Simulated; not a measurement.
# Charge state −1 of W_Al in AlN (P6_3mc), part 2 of 2

Wanted: the geometry of W_Al at charge −1 in AlN (P6_3mc), and the states that it brings. We take a cell of 72 host atoms with 1 Al taken out and 1 W put in.

Plane-wave PAW DFT, r2SCAN; relaxation and single points of a defect supercell at fixed charge in a uniform background.

So far: The starting structure; Geometry, r2SCAN.

**2. Geometry, r2SCAN (continued)**

Level of this step: plane-wave PAW DFT, r2SCAN; relaxation of all atoms of a defect supercell at fixed charge in a uniform background; PAW set soft_1.

The steps of the relaxation:

```tsv
step	energy less that of the first step (eV)	largest force component (eV/Å)
1	0.0000	5.6759
2	-3.2523	2.0857
3	-4.3606	0.6416
4	-4.4598	0.3014
5	-4.4740	0.1273
6	-4.4642	0.2833
7	-4.4776	0.0295
8	-4.4778	0.0079
```

Relaxation step 6 was tried and not accepted.

The atoms that moved most (Å, from the sites as typed, ahead of the random displacement):

```tsv
atom	dx	dy	dz	length
N11	-0.232	-0.120	-0.163	0.308
W34	-0.205	-0.132	0.047	0.248
N40	0.029	0.011	0.210	0.213
N43	0.066	0.120	-0.075	0.156
N35	0.132	-0.001	-0.061	0.145
Al9	-0.042	-0.021	-0.107	0.117
Al42	0.030	-0.072	0.014	0.079
N12	-0.024	0.016	-0.044	0.053
```

The largest force component ends at 0.0079 eV/Å, within the tolerance of 0.02 eV/Å. The energy fell by 4.48 eV, counted from the randomly displaced start.

Neighbours of W34 at the end:

```tsv
atom	distance (Å)
N11	1.980
N40	2.081
N35	2.155
N43	2.182
Al2	2.874
Al13	2.902
Al10	2.904
Al42	3.050
Al26	3.055
Al9	3.089
```

**3. Levels and charges at this geometry**

The relaxed structure is kept and the sampling changed to a 2×2×2 shifted mesh. This run also reports how far each state near the gap is spread, and the spin density at the nuclei.

The sampling is now a 2×2×2 shifted mesh.

Contents of qm1_M2.point/input.yaml:

```yaml
crystal:
  checkpoint: "../qm1_M2.relax.run"
  host: checkpoint
total_charge: -1
basis:
  ecutwfc: 500
  xc_grid: 2
hamiltonian:
  xc: r2scan
  pseudopotentials: { kind: paw, paw: { folder: soft_1 } }
kpoints:
  mp_grid: { grid: [2, 2, 2], shift: [0.5, 0.5, 0.5] }
magnetization:
  spin_polarized: true
  initial_magnetization: 2
  spin_locking: { lock_magnetization: hard }
scf:
  occupations: { method: fermi_dirac, width: 0.01 }
  max_iter: 60
output:
  forces: true
  eigenvalues: true
  charged_corrections:
    epsilon: [4.49, 4.49, 4.72]
    static_epsilon: [8.15, 8.15, 9.65]
    defect_position: [0.444444, 0.555556, 0.499602]
  eigenstates: { localisation: true }
  populations: true
  efg: {}
checkpoint:
  read: "../qm1_M2.relax.run"
  write: "../qm1_M2.point.run"
  compress: false
  write_wavefunctions: false
  write_every: 100000
```

The run is started by

```bash
> dft run input.yaml --threads 8 --pin off --max-ram 15073MiB --backend cpu --events-out ev --progress --plain --runs-dir out
```

Numbers of over 12 decimals in the logs are rounded to 6 here.

Output:

```text
[...]
crystal.checkpoint: the structure is that of <dir>, a `relax` run, at its step 8: its result, under r2scan at a charge of -1 e; 72 atoms read, 1 with a starting moment; crystal.structure_sha256 for this input is
W: output.efg is read without spin–orbit coupling, which moves field gradients at and beside such atoms by some per cent and up to a factor of two; PAW files take it under magnetization.noncollinear and magnetization.spin_orbit
[...]
Crystal: 72 atoms, lattice volume = 748.907 Å³
Basis set: ecut = 500 eV, 18913 PW (Γ), exchange–correlation on 144×144×150 points (8 copies of the dense FFT grid, shifted against one another)
Bands: 223, of which v1, the nominal top of the filled ones, is band 150 counted from 1 (149 counted from 0)
Symmetry: 1 space group operations
[...]
k-points: 4 of 8 (time reversal used)
[...]
Stability of the state it starts from, as read at its close in the collinear treatment: not read, because the mixer in use, unlike msr1, does not test its closes by its own steps (another_mixer); its run was given moments
Starting moments: Σ|m| = 2 μB on 1 of 72 sites; this step starts from the density that it was given
[...]
SCF iter   9: F=-43265.267333 eV  HF=-43265.267333 eV  |F-HF|=7.01e-9  |Δ(HF+E_count)|=   6.58e-8  Δρ=1.63e-6 (↑1.56e-6 ↓1.63e-6)  dr2=3.66e-8  dr2_τ=4.97e-10  dr2_m=1.54e-9  M=2.000 μB ∫|m|=3.149 μB  ethr=3.33e-11  ⟨swp⟩=7.9  Hψ=5902  notcnv=0
SCF 1 converged in 9 iterations: F = -43265.267333 eV  dr2 = 3.66e-8
[...]
this state was not tested for a lower state beside it, because the mixer in use, unlike msr1, does not test its closes by its own steps (another_mixer; see scf.mixing.algorithm and scf.lower_state_search)
SCF converged after 9 iterations
Magnetization: 2.0000 μB (151.0000 up, 149.0000 down)
Absolute magnetization: 3.1705 μB (∫|ρ↑−ρ↓|, with the PAW one-centre terms)
[...]
Per-site moments (μB) at R_I (Å): [(0.000354021, 0.777194), (0.00839007, 0.766854), (0.023743, 0.769724), [... 69 left out ...]
Free energy (F): -43265.267333 eV
[...]
Internal energy: -43265.267333 eV  (E = F + TS)
E sigma→0 (E₀):  -43265.267333 eV
Fermi energy:    11.261749 (↑ 11.206781, ↓ 11.332388) eV
[...]
--- Forces (eV/Å), atoms counted from 1 ---
  atom   1  Al     0.02270272    -0.01832472    -0.01842705
  atom   2  Al     0.04140590     0.03989606     0.02435632
  [... 8 atoms left out ...]
  atom  11  N     -0.02321886     0.03190699    -0.02098671
  [... 1 atom left out ...]
  atom  13  Al     0.02794882    -0.03112571    -0.04118992
  [... 12 atoms left out ...]
  atom  26  Al    -0.04501355     0.01932749    -0.01248375
  [... 7 atoms left out ...]
  atom  34  W      0.00274876    -0.09561699     0.02245415
  atom  35  N      0.02569746     0.01368099     0.03890155
  atom  36  N     -0.04592473     0.03190963     0.03990302
  [... 3 atoms left out ...]
  atom  40  N     -0.02635368     0.05107810    -0.02850695
  [... 1 atom left out ...]
  atom  42  Al    -0.03438487     0.02310471    -0.01708704
  atom  43  N      0.00023171    -0.01631313     0.00864757
  [... 29 atoms left out ...]
  max |Σ_I F_I| component: 7.67e-3 eV/Å
--- PAW observables at the nuclei: V_zz in 10²¹ V/m², potentials from the cell's mean, atoms counted from 1 ---
  [... 2 lines on atoms farther from the defect left out ...]
  atom   2  Al V_zz =    -0.839444   η = 0.6250   by run symmetry: allowed
            electrostatic potential = -1231.447268 V   contact ρ = 10107.895986 e/Å³   contact ρ_s (e/Å³): all electrons +0.027982, valence +0.025106
  [... 16 lines on atoms farther from the defect left out ...]
  atom  11  N  V_zz =    +1.150182   η = 0.5592   by run symmetry: allowed
[...]
atom  13  Al V_zz =    +0.799267   η = 0.9395   by run symmetry: allowed
[...]
atom  26  Al V_zz =    -0.878764   η = 0.5241   by run symmetry: allowed
[...]
atom  34  W  V_zz =   +28.268514   η = 0.2124   by run symmetry: allowed
[...]
atom  35  N  V_zz =    -0.952709   η = 0.8429   by run symmetry: allowed
[...]
atom  36  N  V_zz =    +0.422760   η = 0.7020   by run symmetry: allowed
[...]
atom  40  N  V_zz =    +1.176238   η = 0.4724   by run symmetry: allowed
[...]
atom  42  Al V_zz =    -1.183361   η = 0.2300   by run symmetry: allowed
[...]
atom  43  N  V_zz =    -0.898947   η = 0.6909   by run symmetry: allowed
[...]
F Makov-Payne    = n/a  (the rows are of the electrons' constant alone; dft place-levels tells what screens the charge)
[...]
--- Band table (eV; the first three rows and the last of 8) ---
[...]
[... further k-points left out ...]
--- Löwdin populations: 72 sites ---
  site symbol       q [e]    m [muB]
     0     Al      1.8682     0.0019
     1     Al      1.9563     0.0986
  [... 8 atoms left out ...]
    10      N      5.9458     0.0613
  [... 1 atom left out ...]
    12     Al      1.9159     0.0386
  [... 12 atoms left out ...]
    25     Al      1.9244     0.0525
  [... 7 atoms left out ...]
    33      W     13.0388     1.6461
    34      N      6.0263    -0.0270
    35      N      6.0663    -0.0006
  [... 3 atoms left out ...]
    39      N      5.9701     0.0483
  [... 1 atom left out ...]
    41     Al      1.9401    -0.0654
    42      N      6.0440     0.0813
  [... 29 atoms left out ...]
  spilling = 0.008656 (of n_electrons = 300.000000)
```

Run time: 1.8 min. Hardware: 8 threads of Arm Neoverse V1, shared host; peak memory 7.5 GiB.

Reading the cycles: dr2 is the Hartree energy of the density residual (eV), the measure of convergence; HF is the Harris–Foulkes estimate of the energy, which meets the free energy F at convergence.

Under r2SCAN at a 2×2×2 shifted mesh the largest force component on this structure is 0.10 eV/Å.

From eigenstates.tsv, first k-point; energies on the run's zero. The participation number counts the atoms that a state is spread over, of 72; bands count from 0.

```tsv
spin	band	energy (eV)	occupation	participation	largest share on	share
down	143	6.731	1.00	35.5	N19	0.06
down	144	6.815	1.00	35.8	N27	0.07
down	145	6.850	1.00	31.6	N27	0.10
down	146	6.880	1.00	30.0	N51	0.07
down	147	6.972	1.00	40.8	N27	0.06
down	148	10.725	1.00	5.3	W34	0.40
down	149	11.945	0.00	4.0	W34	0.48
down	150	12.131	0.00	3.9	W34	0.49
down	151	12.317	0.00	4.1	W34	0.48
down	152	12.436	0.00	5.3	W34	0.41
down	153	13.203	0.00	65.3	Al65	0.02
up	145	6.830	1.00	40.0	N27	0.06
up	146	6.854	1.00	34.5	N15	0.07
up	147	6.949	1.00	40.9	N27	0.06
up	148	9.959	1.00	2.8	W34	0.58
up	149	10.210	1.00	2.8	W34	0.59
up	150	10.507	1.00	5.1	W34	0.41
up	151	11.822	0.00	4.8	W34	0.44
up	152	12.089	0.00	5.4	W34	0.41
up	153	13.185	0.00	66.0	Al65	0.02
up	154	13.238	0.00	64.2	Al38	0.03
up	155	13.341	0.00	62.8	W34	0.03
```

Under r2SCAN at the first k-point of a 2×2×2 shifted mesh, the highest filled state is spin down, spread over 5 of 72 atoms, and the lowest empty one, 1.10 eV above it, is spin up, spread over 5 of 72 atoms.

Valence electrons by atom (Löwdin), nearest atoms first, with the excess over far atoms of the same element, which can also hold differences between inequivalent host sites (the log counts sites from 0):

```tsv
atom	distance from the centre (Å)	electrons	excess
W34	0.25	13.039	-
N35	2.02	6.026	-0.051
N43	2.03	6.044	-0.033
N40	2.11	5.970	-0.107
N11	2.19	5.946	-0.131
Al42	3.03	1.940	0.068
Al26	3.06	1.924	0.053
N36	3.07	6.066	-0.011
```

The largest moments in the atoms' spheres: W34 0.72, N11 0.05, N40 0.04, N43 0.04, N8 0.03, N19 -0.02 μB.

Isotropic hyperfine couplings from the contact spin densities (Fermi contact term with core polarisation, no dipolar part), the largest:

```tsv
atom	isotope	distance from the centre (Å)	contact spin density (e/Å³)	A (MHz)
W34	183W	0.25	-1.53	-21.3
Al9	27Al	3.18	0.203	17.6
Al45	27Al	3.10	0.201	17.3
Al10	27Al	3.10	0.180	15.6
Al58	27Al	3.13	0.161	13.9
Al33	27Al	3.09	0.157	13.6
Al53	27Al	5.35	0.122	10.5
N8	14N	3.68	0.364	8.7
Al41	27Al	3.10	0.100	8.7
Al42	27Al	3.03	0.100	8.7
```

From the caveats of place-levels on the r2SCAN run of this state at a 2×2×2 shifted mesh, each cut to its opening words:

- charge −1 (2 μB): it parts from the run at its places by a charge that spreads by about 1.5 Å along one vector (1.4 Å or more is wide), by its potential at epsilon [4.49, 4.49, [...]
- charge −1 (2 μB): its displacements don't fall off away from the defect: farther atoms stand 0.017 Å off the host's places
- charge −1 (2 μB): flagged: stability check not made

**4. What came out**

```json
{
  "charge": "−1",
  "total moment": "2.00 μB, locked in the input",
  "energy over the lowest state of this charge, uncorrected": "0.28 eV",
  "energy gained in the first finished relaxation of this state as set up": "4.48 eV, from the randomly displaced start",
  "largest displacement from the ideal sites": "0.31 Å",
  "neighbours of W34": "N 1.98, N 2.08, N 2.16, N 2.18, Al 2.87, Al 2.90, Al 2.90 Å",
  "correction by place-levels, image charge and alignment (r2SCAN)": "-0.10 eV",
  "move of W34 off its site": "0.25 Å",
  "highest filled state at the first k-point": "spin down, spread over 5 of 72 atoms",
  "lowest empty state at the first k-point": "1.10 eV above it, spin up, spread over 5 of 72 atoms",
  "largest contact hyperfine coupling": "-21 MHz (183W, W34)"
}
```

At charge −1 the cell relaxes by 4.48 eV from its start (a figure that depends in part on that start) in its first finished relaxation; after the last one (r2SCAN) atoms stand up to 0.31 Å from the ideal sites; at the first k-point the highest filled state is spread over 5 of 72 atoms and the lowest empty one lies 1.10 eV above it. place-levels (r2SCAN) holds charge −1 at 4 μB (lowest), 2 μB (0.29 eV over the lowest) and 0 μB (0.83 eV over the lowest), and puts (0/−1) at 4.06 eV above the valence top, with a gap of 4.88 eV. Another run of this charge, with another spin or start, lies 0.28 eV lower under r2SCAN at a 2×2×2 shifted mesh, so this is not the ground state. The energy fell by 4.478 eV from the randomly displaced start; against the sites as typed, N11 ends farthest off, by 0.31 Å. Limits: r2SCAN makes the gap too small and tends to spread out bound carriers; spin–orbit coupling, which can matter with heavy atoms, is left out.

[Logs are printed without paths, hosts, clocks, repeated set-up lines and the standing remarks that a program may print on its own settings, such as how far it seeks lower states.]

[Hosts, paths, dates, database ids (printed as entryN), source tags and the programs' standing remarks are cut or masked in the printed files.]

[A defect's name tells the site on which it was built; relaxed atoms can leave that site.]

[For some hosts the program warned that the k-mesh of the response run may be too coarse for force constants and the static dielectric constant; such warnings are not shown here.]
